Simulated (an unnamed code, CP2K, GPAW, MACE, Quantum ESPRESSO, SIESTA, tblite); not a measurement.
# Codes compared on CsCl-type VRu, displaced supercell (54 atoms)

Wanted: errors of other methods on CsCl-type VRu, displaced supercell (54 atoms). A plane-wave run serves as the reference.

Calculated with Quantum ESPRESSO 7.5; Kohn-Sham DFT, PBE, SSSP efficiency 1.3.0 pseudopotentials, plane waves.

### Step 1. The structure

The cell holds 54 atoms: 27 V and 27 Ru. Its edges and angles: a = 8.970 Å, b = 8.970 Å, c = 8.970 Å, α = 90.0°, β = 90.0°, γ = 90.0°. It derives from VRu (CsCl-type), repeated 3×3×3. CsCl-type VRu (a = 2.99 Å), 3 x 3 x 3 conventional cells; every coordinate displaced by a Gaussian of 0.02 Å. Then every atom was moved at random, 0.05 Å r.m.s. a Cartesian component.

### Step 2. Plane-wave reference

File pw.in:

```
&control
  calculation = 'scf'
  pseudo_dir = './pseudo'
  outdir = './tmp'
  disk_io = 'none'
  tprnfor = .true.
  tstress = .true.
/
&system
  ibrav = 0
  nat = 54
  ntyp = 2
  ecutwfc = 45
  ecutrho = 360
  nosym = .true.
  occupations = 'smearing'
  smearing = 'fd'
  degauss = 0.003675
/
&electrons
  conv_thr = 2.7e-07
  electron_maxstep = 100
  mixing_beta = 0.2
  mixing_mode = 'local-TF'
  diagonalization = 'david'
/
ATOMIC_SPECIES
V 50.941 V.upf
Ru 101.070 Ru.upf
CELL_PARAMETERS angstrom
8.97000 0.00000 0.00000
0.00000 8.97000 0.00000
0.00000 0.00000 8.97000
ATOMIC_POSITIONS crystal
V 0.99768 0.00534 0.00619
Ru 0.17504 0.15985 0.17595
V 0.00681 0.99484 0.32963
Ru 0.15971 0.16767 0.51197
V 0.00008 0.98806 0.66752
Ru 0.16270 0.15336 0.82736
V 0.99859 0.33856 0.99186
Ru 0.16538 0.49897 0.16279
V 0.00224 0.33077 0.34173
Ru 0.16711 0.50276 0.48684
V 0.99796 0.32411 0.67330
Ru 0.17035 0.51009 0.84180
[... 38 atom lines left out ...]
V 0.66083 0.66600 0.32925
Ru 0.84125 0.83019 0.50727
V 0.65282 0.66989 0.67138
Ru 0.82612 0.82613 0.84035
K_POINTS gamma
```

The run is started by

```bash
$ OMP_NUM_THREADS=1 mpirun -np 4 pw.x -in pw.in > output.txt
```

The log of the run:

```text
Program PWSCF
     gamma-point specific algorithms are used
     one sub-group per band group will be used
     scalapack distributed-memory algorithm (size of sub-group:  2*  2 procs)
     Parallelization info
     sticks:   dense  smooth     PW     G-vecs:    dense   smooth      PW
     Min        2058    1028    257               140477    49720    6206
     Max        2060    1030    260               140484    49726    6212
     Sum        8237    4117   1033               561923   198893   24837
     bravais-lattice index     =            0
     lattice parameter (alat)  =      16.9508  a.u.
     unit-cell volume          =    4870.5043 (a.u.)^3
     number of atoms/cell      =           54
     number of atomic types    =            2
     number of electrons       =       783.00
[... lines left out ...]
     scf convergence threshold =      2.7E-07
[... lines left out ...]
     number of k points=     1  Fermi-Dirac smearing, width (Ry)=  0.0037
[... lines left out ...]
     total energy              =   -9009.29698021 Ry
[... lines left out ...]
     total energy              =   -9008.64096737 Ry
[... lines left out ...]
     total energy              =   -9009.01101665 Ry
[... lines left out ...]
     total energy              =   -9008.97642811 Ry
[... lines left out ...]
     total energy              =   -9008.97642855 Ry
[... lines left out ...]
   -52.0053 -52.0009 -51.9972 -51.9904 -51.9614 -51.9589 -51.9540 -51.9496
   -51.9457 -51.9342 -51.9330 -51.9290 -51.9199 -51.9159 -51.9069 -51.9053
[...]
22.0998  22.1394  22.1826  22.2007  22.2168  22.2383  22.2443  22.2551
    22.2729  22.2838  22.3052  22.3096  22.3211  22.3342  22.3528  22.3549
    22.3678  22.3806  22.3898  22.3948  22.4034  22.4160
     the Fermi energy is    21.0462 ev
!    total energy              =   -9008.97642867 Ry
     estimated scf accuracy    <       0.00000011 Ry
     smearing contrib. (-TS)   =      -0.05148045 Ry
     internal energy E=F+TS    =   -9008.92494822 Ry
     The total energy is F=E-TS. E is the sum of the following terms:
     one-electron contribution =   -2131.38737559 Ry
     hartree contribution      =    1529.70063990 Ry
     xc contribution           =   -1065.83791577 Ry
     ewald contribution        =   -7341.40029677 Ry
     convergence has been achieved in  15 iterations
     negative rho (up, down):  2.877E-02 0.000E+00
     Forces acting on atoms (cartesian axes, Ry/au):
     atom    1 type  1   force =    -0.00944902   -0.00816093   -0.00637145
     atom    2 type  2   force =    -0.01456253    0.03148141   -0.02371845
     atom    3 type  1   force =    -0.04017521    0.02910254    0.02508430
[...]
atom   53 type  1   force =     0.01198024   -0.00802645   -0.01700489
     atom   54 type  2   force =     0.00336710    0.03777068   -0.00702081
     Total force =     0.271868     Total SCF correction =     0.001292
     Computing stress (Cartesian axis) and pressure
     negative rho (up, down):  2.877E-02 0.000E+00
          total   stress  (Ry/bohr**3)                   (kbar)     P=       50.54
   0.00031506   0.00000289   0.00001249           46.35        0.43        1.84
   0.00000289   0.00035134   0.00000396            0.43       51.68        0.58
   0.00001249   0.00000396   0.00036423            1.84        0.58       53.58
     Message from routine punch:
     Nothing written, as per user request (disk_io='none')
```

The job ended after 1.8 min (4 MPI ranks of Arm Neoverse V2, shared host; peak memory 1.9 GiB).

Banners, paths, timers and routine set-up lines are dropped from the logs unmarked, and long logs keep their key lines alone; longer cuts are marked.

Numbers from this run:

```
r.m.s. force component : 0.5492 eV/Å
longest force          : 2.035 eV/Å
pressure               : 5.054 GPa
```

### Step 3. The ladder

The programs:
- CP2K 2026.2: Gaussian basis with GTH pseudopotentials and a plane-wave density; labels give functional, basis (MOLOPT sets; SR short-range, UZH the newer set with its own potentials), grid cutoff/relative cutoff and solver (OT: orbital transformation; TRS4, TC2, SIGN: linear-scaling purification with its sparsity filter), or its built-in tight binding.
- MACE: machine-learned potential, published weights.
- SIESTA 5.4.2: numerical atomic orbitals, whose automatically made sets are far from complete, with PseudoDojo norm-conserving potentials that we converted to its format (checked against plane waves on the same files for H, C, O, Si, Ge and Ca alone); labels give functional, basis size, energy shift and mesh cutoff.
- tblite 0.8.0: extended tight binding, driven from Python.

All use the same cell and atoms; the electronic-structure runs use the same k-mesh, and an electronic temperature of 580 K (0.05 eV) where levels are smeared.

Differences are against the plane-wave reference, forces as r.m.s. over components; share is that over the reference's r.m.s. force, slope the least-squares factor from reference forces to these. Total energies of different programs have different zeros and aren't compared.

```tsv
run	Δ force, r.m.s. (meV/Å)	share (%)	slope	Δ pressure (GPa)	cores	CPU time	memory (GiB)
reference	-	-	-	-	4	7.1 min	1.9
CP2K PBE, DZVP-MOLOPT-SR, 400/50 Ry, diagonalisation (coarse)	18.0	3.28	1.001	-0.0424	4	-	-
CP2K PBE, DZVP-MOLOPT-SR, 800/50 Ry, diagonalisation	11.0	2.00	1.001	-0.038	4	-	-
CP2K PBE, SZV-MOLOPT-SR, 800/50 Ry, diagonalisation (coarse)	139	25.4	0.922	10.1	2	-	-
CP2K TPSS, PBE potentials, DZVP-MOLOPT-SR, 800/50 Ry, diagonalisation	26.8	4.88	1.029	-4.72	4	-	-
MACE MP-0b2 small potential	318	58.0	0.456	2.38	1	-	-
MACE MP-0b3 medium potential	245	44.6	0.664	2.76	1	-	-
MACE MPA-0 medium potential	215	39.1	0.800	0.209	1	-	-
SIESTA PBE, DZP, shift 0.01 Ry, mesh 500 Ry	51.0	9.28	1.071	-1.98	2	-	-
SIESTA PBE, SZP, shift 0.01 Ry, mesh 500 Ry (coarse)	64.6	11.8	1.016	5.80	2	-	-
tblite GFN1-xTB	299	54.4	0.515	-14.2	1	-	-
```

Rows marked coarse were listed beforehand as settings not expected to be converged; some can still land near the reference.

CPU time is summed over cores on a shared host, where runs went side by side, so it is rough. Memory under MPI is the largest rank's times the ranks.

Runs without a result: GPAW PBE, LCAO dzp, h 0.2 Å (cut off at its time limit); CP2K GFN1-xTB, diagonalisation (not converged, the SCF not settling); GPAW LDA, LCAO dzp, h 0.2 Å (cut off at its time limit); GPAW PBE, LCAO szp(dzp), h 0.2 Å (cut off at its time limit); GPAW PBE, LCAO dzp, h 0.22 Å (cut off at its time limit).

Mean charges by element (e), by run and scheme:

```tsv
run	scheme	V	Ru
CP2K PBE, DZVP-MOLOPT-SR, 800/50 Ry, diagonalisation	Mulliken	-0.14	+0.14
CP2K PBE, DZVP-MOLOPT-SR, 800/50 Ry, diagonalisation	Hirshfeld	-0.06	+0.06
CP2K TPSS, PBE potentials, DZVP-MOLOPT-SR, 800/50 Ry, diagonalisation	Mulliken	-0.24	+0.24
CP2K TPSS, PBE potentials, DZVP-MOLOPT-SR, 800/50 Ry, diagonalisation	Hirshfeld	-0.06	+0.06
SIESTA PBE, DZP, shift 0.01 Ry, mesh 500 Ry	Hirshfeld	-0.11	+0.11
tblite GFN1-xTB	Mulliken	+0.04	-0.04
```

Within one program, basis, potentials and functional, energies share a zero. Each run against its twin at the usual cutoff or grid and solver:

```tsv
run	twin	Δ energy (meV/atom)	Δ force, r.m.s. (meV/Å)
CP2K PBE, DZVP-MOLOPT-SR, 400/50 Ry, diagonalisation	DZVP-MOLOPT-SR, 800/50 Ry, diagonalisation	0.131	14.2
```

### Step 4. What came out

* reference r.m.s. force component: 0.549 eV/Å
* nearest in forces: CP2K PBE, DZVP-MOLOPT-SR, 800/50 Ry, diagonalisation, 2.0 %
* farthest in forces: MACE MP-0b2 small potential, 58 %

**Reading.** The PBE runs in local orbitals, coarse settings apart, differ by 2.0 % (CP2K PBE, DZVP-MOLOPT-SR, 800/50 Ry, diagonalisation) to 9.3 % (SIESTA PBE, DZP, shift 0.01 Ry, mesh 500 Ry); basis, grid and potentials can all enter. Tight binding differs by 54 % (tblite GFN1-xTB); it is another model, with fitted parameters of its own, and the xTB methods hold dispersion. Machine-learned potentials differ by 39 % (MACE MPA-0 medium potential) to 58 % (MACE MP-0b2 small potential); they were trained on other programs' data. Among those trained on PBE data the slope goes as low as 0.46, which softening far from their training structures can give, though the reference's k-sampling is untested too. Rows with another functional or a dispersion term differ by 4.9 % (CP2K TPSS, PBE potentials, DZVP-MOLOPT-SR, 800/50 Ry, diagonalisation), which mixes the change of model with differences of basis and potentials, some of them made for another functional. Runs with settings chosen to be coarse differ by 3.3 % (CP2K PBE, DZVP-MOLOPT-SR, 400/50 Ry, diagonalisation) to 25 % (CP2K PBE, SZV-MOLOPT-SR, 800/50 Ry, diagonalisation), their programs' other errors included. The tblite GFN1-xTB pressure misses by -14.2 GPa. In pressure, CP2K PBE, SZV-MOLOPT-SR, 800/50 Ry, diagonalisation misses by +10.1 GPa, at the same functional. Charges hang on model, scheme and program or settings: among these rows the mean for V runs from -0.24 to +0.04 e. In the reference: levels near the Fermi energy are neither full nor empty under the smearing, so no gap is quoted. Periodic xTB results under one method name differ between programs and library versions. The reference's pressure holds the uncorrected Pulay stress of its 45 Ry basis, so small pressure differences, and their order, may be the reference's own error. The electron count is odd in these runs, and they have no spin polarisation, so the unpaired electron is spread evenly over both spins. Machine-learned potentials mimic data converged in k, so the reference's own k-point error enters their differences. The reference's pressure of 5.1 GPa belongs to a cell and atoms that aren't relaxed at this level. The electronic-structure runs sample only Γ, in a cell whose shortest periodic width is 9 Å, which is coarse for a cell with partly filled levels.

[Also dropped from logs without a mark: logging warnings of Python, and SIESTA's first energy breakdown and zero terms.]

[Logs are printed without paths, hosts, clocks, repeated set-up lines and the standing remarks that a program may print on its own settings, such as how far it seeks lower states.]

[Hosts, paths, dates, database ids (printed as entryN), source tags and the programs' standing remarks are cut or masked in the printed files.]
